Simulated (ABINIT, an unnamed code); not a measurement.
## Selenium (P3_121, 3 atoms a cell): one start, several treatments of the self-energy

Aim: compare treatments of exchange, screening and correlation for the gap of Selenium (P3_121, 3 atoms a cell).

Program: ABINIT 10.8.3. Level of theory: PBE and many-body steps on it, plane waves. Results are calculated unless marked as measured.

**Experimental background.**

- Gap 1.68 eV: quasiparticle gap from dI/dV; STS; 78 K; film (ultrathin trigonal Se film on Te film) (“Selenium / Tellurium Two-Dimensional Structures: from Isovalent Se Dopants in Te to Atomically Thin Se Films”, 2023, arxiv:2307.02723).

- Gap 1.95 ± 0.04 eV: optical gap from Tauc plot, consistent with EQE derivative; UV-vis absorption; film (evaporated film annealed at 200 C for 2 min) (“Ultrathin high band gap solar cells with improved efficiencies from the world’s oldest photovoltaic material”, 2017, pmc:5613033).

Report form: the programs' logs are mostly left out.

**1. The starting structure**

The structure is trigonal, space group P3_121 (No. 152). Conventional cell: a = 4.366 Å, b = 4.366 Å, c = 4.954 Å, α = 90.00°, β = 90.00°, γ = 120.00°. Se has 2 Se at 2.37 Å nearest.

The cell and positions come from the Crystallography Open Database and are kept as given unless a step says otherwise.

**2. Empty states on the mesh, 3×3×4 mesh, 308 bands**

This step: ABINIT 10.8.3; DFT, PBE, plane waves, norm-conserving pseudopotentials.

The sums over transitions need many empty states on a uniform mesh; this step solves for them.

File run.abi:

```
acell 3*1.0 Angstrom
rprim 
  4.366199999998 0.000000000000 0.000000000000
  -2.183099999999 3.781240118002 0.000000000000
  0.000000000000 0.000000000000 4.953600000000
ntypat 1
znucl 34
natom 3
typat 1 1 1
xred 
  0.225400000000 0.000000000000 0.333333333333
  0.000000000000 0.225400000000 0.666666666667
  0.774600000000 0.774600000000 -0.000000000000
pp_dirpath "pseudos"
pseudos "Se.upf"
ecut 48
ngkpt 3 3 4
nshiftk 1
shiftk 0 0 0
kptopt 1
chksymbreak 0
iscf -2
irdden 1
istwfk *1
nband 308
nbdbuf 28
tolwfr 1e-09
nstep 60
prtvol 0
indata_prefix "in"
outdata_prefix "out"
tmpdata_prefix "tmp"
```

Started as:

```console
$ OMP_NUM_THREADS=1 mpirun -n 8 abinit run.abi > log
```

Run time: 3.4 min. Hardware: 8 MPI ranks of Arm Neoverse V2, shared host; peak memory 1.1 GiB; 27 min of CPU time.

Numbers from this step:

```
gap                                                           : 1.261 eV
k of the valence top                                          : 0.3333, 0.3333, 0.5
k of the conduction bottom                                    : 0.3333, 0.3333, 0.5
least direct gap                                              : 1.261 eV
k points computed                                             : 10
lowest point of the top converged band, above the valence top : 111.0829 eV
```

On this mesh the gap is 1.261 eV.

The density comes from a self-consistent run that is not shown.

**3. Screening, 3×3×4 mesh, 135 bands, screening to 141.5 eV**

The RPA dielectric matrix is built and inverted for each q.

This step: RPA screening on PBE, plane waves, norm-conserving pseudopotentials.

Changes to run.abi since step 2:

```diff
@@ -21,10 +21,11 @@
 chksymbreak 0
-iscf -2
-irdden 1
 istwfk *1
-nband 308
-nbdbuf 28
-tolwfr 1e-09
-nstep 60
-prtvol 0
+occopt 1
+irdwfk 1
+optdriver 3
+nband 135
+ecuteps 5.2
+inclvkb 2
+awtr 1
+symchi 1
 indata_prefix "in"
```

The job ended after 91 s (8 MPI ranks; peak memory 4 GiB; 12 min of CPU time).

This step gave:

* ε∞ with local fields, on this mesh, along the program's q direction: 12.38
* the same without local fields: 14.29
* plasma frequency: 34.84 eV
* plane waves in the screening matrix: 315

Local fields lower ε∞ by 13 %. On a Γ-centred mesh this coarse the value itself is usually too large, while a short band sum pulls it down.

**4. G0W0, Godby-Needs plasmon pole**

The self-energy is evaluated for the states that the input lists, and the levels follow from it, in one-shot runs by the linearised quasiparticle equation.

This step: G0W0 on PBE, plane waves, norm-conserving pseudopotentials.

Changes to run.abi since step 3:

```diff
@@ -24,8 +24,17 @@
 irdwfk 1
-optdriver 3
+optdriver 4
 nband 135
+gwcalctyp 0
+ecutsigx 48
+symsigma 1
+nkptgw 2
+kptgw 
+  0.3333333333 0.3333333333 0.5000000000
+  0.0000000000 0.0000000000 0.0000000000
+bdgw 
+  35 39
+  34 38
 ecuteps 5.2
-inclvkb 2
-awtr 1
-symchi 1
+irdscr 1
+ppmodel 1
 indata_prefix "in"
```

Wall time 11 s (8 MPI ranks); peak memory 2.4 GiB.

Numbers from this step:

* G0W0 gap on the points computed: 1.929 eV
* starting gap on the mesh: 1.261 eV
* k of the valence top: 0.3333, 0.3333, 0.5
* k of the conduction bottom: 0.3333, 0.3333, 0.5
* Z at the valence top: 0.785
* Z at the conduction bottom: 0.791
* least direct G0W0 gap on the computed points: 1.929 eV

The gap on the mesh goes from 1.26 eV to 1.93 eV, a correction of +0.67 eV.

**5. G0W0, Hybertsen-Louie plasmon pole**

Changes to run.abi since step 4:

```diff
@@ -38,3 +38,3 @@
 irdscr 1
-ppmodel 1
+ppmodel 2
 indata_prefix "in"
```

The job ended after 11 s (8 MPI ranks; peak memory 2.3 GiB).

Numbers from this step:

```
G0W0 gap on the points computed              : 2.027 eV
starting gap on the mesh                     : 1.261 eV
k of the valence top                         : 0.3333, 0.3333, 0.5
k of the conduction bottom                   : 0.3333, 0.3333, 0.5
Z at the valence top                         : 0.874
Z at the conduction bottom                   : 0.875
least direct G0W0 gap on the computed points : 2.027 eV
```

Against G0W0 in ABINIT (3×3×4 mesh, 135 bands, screening to 141.5 eV, Godby-Needs plasmon pole), the gap moves by +0.098 eV.

**6. G0W0, Engel-Farid plasmon pole**

Changes to run.abi since step 5:

```diff
@@ -38,3 +38,3 @@
 irdscr 1
-ppmodel 2
+ppmodel 4
 indata_prefix "in"
```

The job ended after 7 s (8 MPI ranks; peak memory 2.2 GiB).

This step gave:

```yaml
g0w0_gap_on_the_points_computed: 1.968 eV
starting_gap_on_the_mesh: 1.261 eV
k_of_the_valence_top: 0.3333, 0.3333, 0.5
k_of_the_conduction_bottom: 0.3333, 0.3333, 0.5
least_direct_g0w0_gap_on_the_computed_points: 1.968 eV
```

Against G0W0 in ABINIT (3×3×4 mesh, 135 bands, screening to 141.5 eV, Godby-Needs plasmon pole), the gap moves by +0.039 eV.

**7. One-shot Hartree-Fock**

This step: one-shot Hartree-Fock on PBE, plane waves, norm-conserving pseudopotentials.

Changes to run.abi since step 6:

```diff
@@ -25,4 +25,4 @@
 optdriver 4
-nband 135
-gwcalctyp 0
+nband 40
+gwcalctyp 5
 ecutsigx 48
@@ -36,5 +36,4 @@
   34 38
-ecuteps 5.2
-irdscr 1
-ppmodel 4
+ixc_sigma 40
+fftgw 31
 indata_prefix "in"
```

The job ended after 2.8 s (8 MPI ranks; peak memory 0.25 GiB; 21 s of CPU time).

This step gave:

| Quantity | Value |
| --- | --- |
| quasiparticle gap on the points computed | 6.823 eV |
| starting gap on the mesh | 1.261 eV |
| k of the valence top | 0.3333, 0.3333, 0.5 |
| k of the conduction bottom | 0.3333, 0.3333, 0.5 |
| least direct quasiparticle gap on the computed points | 6.823 eV |

Against G0W0 in ABINIT (3×3×4 mesh, 135 bands, screening to 141.5 eV, Godby-Needs plasmon pole), the gap moves by +4.894 eV.

**8. Side by side**

Times are wall times on 8 MPI ranks of Arm Neoverse V2, shared host, good to a factor of about two. A run's time includes the screening step that it read.

```csv
run,mesh,bands,screening cutoff (eV),DFT gap (eV),gap on the mesh (eV),direct (eV),ε∞ used,time
"G0W0, Godby-Needs plasmon pole",3×3×4,135,141.5,1.261,1.929,1.929,12.38,1.7 min
"G0W0, Hybertsen-Louie plasmon pole",3×3×4,135,141.5,1.261,2.027,2.027,12.38,1.7 min
"G0W0, Engel-Farid plasmon pole",3×3×4,135,141.5,1.261,1.968,1.968,12.38,98 s
one-shot Hartree-Fock,3×3×4,-,-,1.261,6.823,6.823,-,2.8 s
```

**9. What came out**

```yaml
g0w0_godby_needs_plasmon_pole: 1.929 eV
g0w0_hybertsen_louie_plasmon_pole: 2.027 eV
g0w0_engel_farid_plasmon_pole: 1.968 eV
one_shot_hartree_fock: 6.823 eV
known_limits: not at the basis limit; no spin-orbit coupling; coarse k mesh
```

What this shows: G0W0, Hybertsen-Louie plasmon pole: +0.098 eV against G0W0, Godby-Needs plasmon pole. G0W0, Engel-Farid plasmon pole: +0.039 eV against G0W0, Godby-Needs plasmon pole. One-shot Hartree-Fock: +4.894 eV against G0W0, Godby-Needs plasmon pole. Bare exchange alone opens the gap to 6.82 eV; against G0W0, correlation takes back 4.89 eV. Against experiment, by G0W0, Godby-Needs plasmon pole: the gap of 1.93 eV lies +0.25 eV from the measured 1.68 eV (electronic, 78 K, 2023); the gap of 1.93 eV lies −0.02 eV from the measured 1.95 ± 0.04 eV (optical, 2017). An exciton line or allowed optical edge lies below the quasiparticle gap by the binding energy; a forbidden edge can push the onset above it. These are gaps on the mesh, at modest bands and cutoff. The calculation has static nuclei and no excitons; a measured gap holds zero-point and thermal motion, which mostly lowers it. Bands and cutoff are finite, so the gap is not at the basis limit. The miss can reach some tenths of an eV and take either sign; the mesh is an error of its own. In the G0W0 runs levels were corrected at 2 k points alone, so a gap called «on the mesh» is the least over those, and an edge elsewhere would be missed. A denser mesh or path gives a starting gap of 1.03 eV: the GW mesh misses a band edge, so its gaps are not the fundamental one. The 3×3×4 mesh is coarse for this cell, which bears on the long-range parts of exchange and screening. The many-body steps are scalar-relativistic: spin-orbit coupling is not in them.

[Paths, hosts, dates, memory and timing lines, banners, echoed tables and standing remarks are left out of the program output.]

[Logs are printed without paths, hosts, clocks, repeated set-up lines and the standing remarks that a program may print on its own settings, such as how far it seeks lower states.]

[Runs of the session that timed out or met a known fault of the program may be left out.]

[Hosts, paths, dates, database ids (printed as entryN), source tags and the programs' standing remarks are cut or masked in the printed files.]

[G0W0 gaps are taken among the corrected bands and points alone; a level outside them can change the order at an edge.]

[Where the unnamed code stands beside ABINIT at settings called matched, ABINIT's density can come from a denser mesh and the files from another edition; pairs whose starting gaps differed by over 0.03 eV were left out, so agreement reads better than it is.]
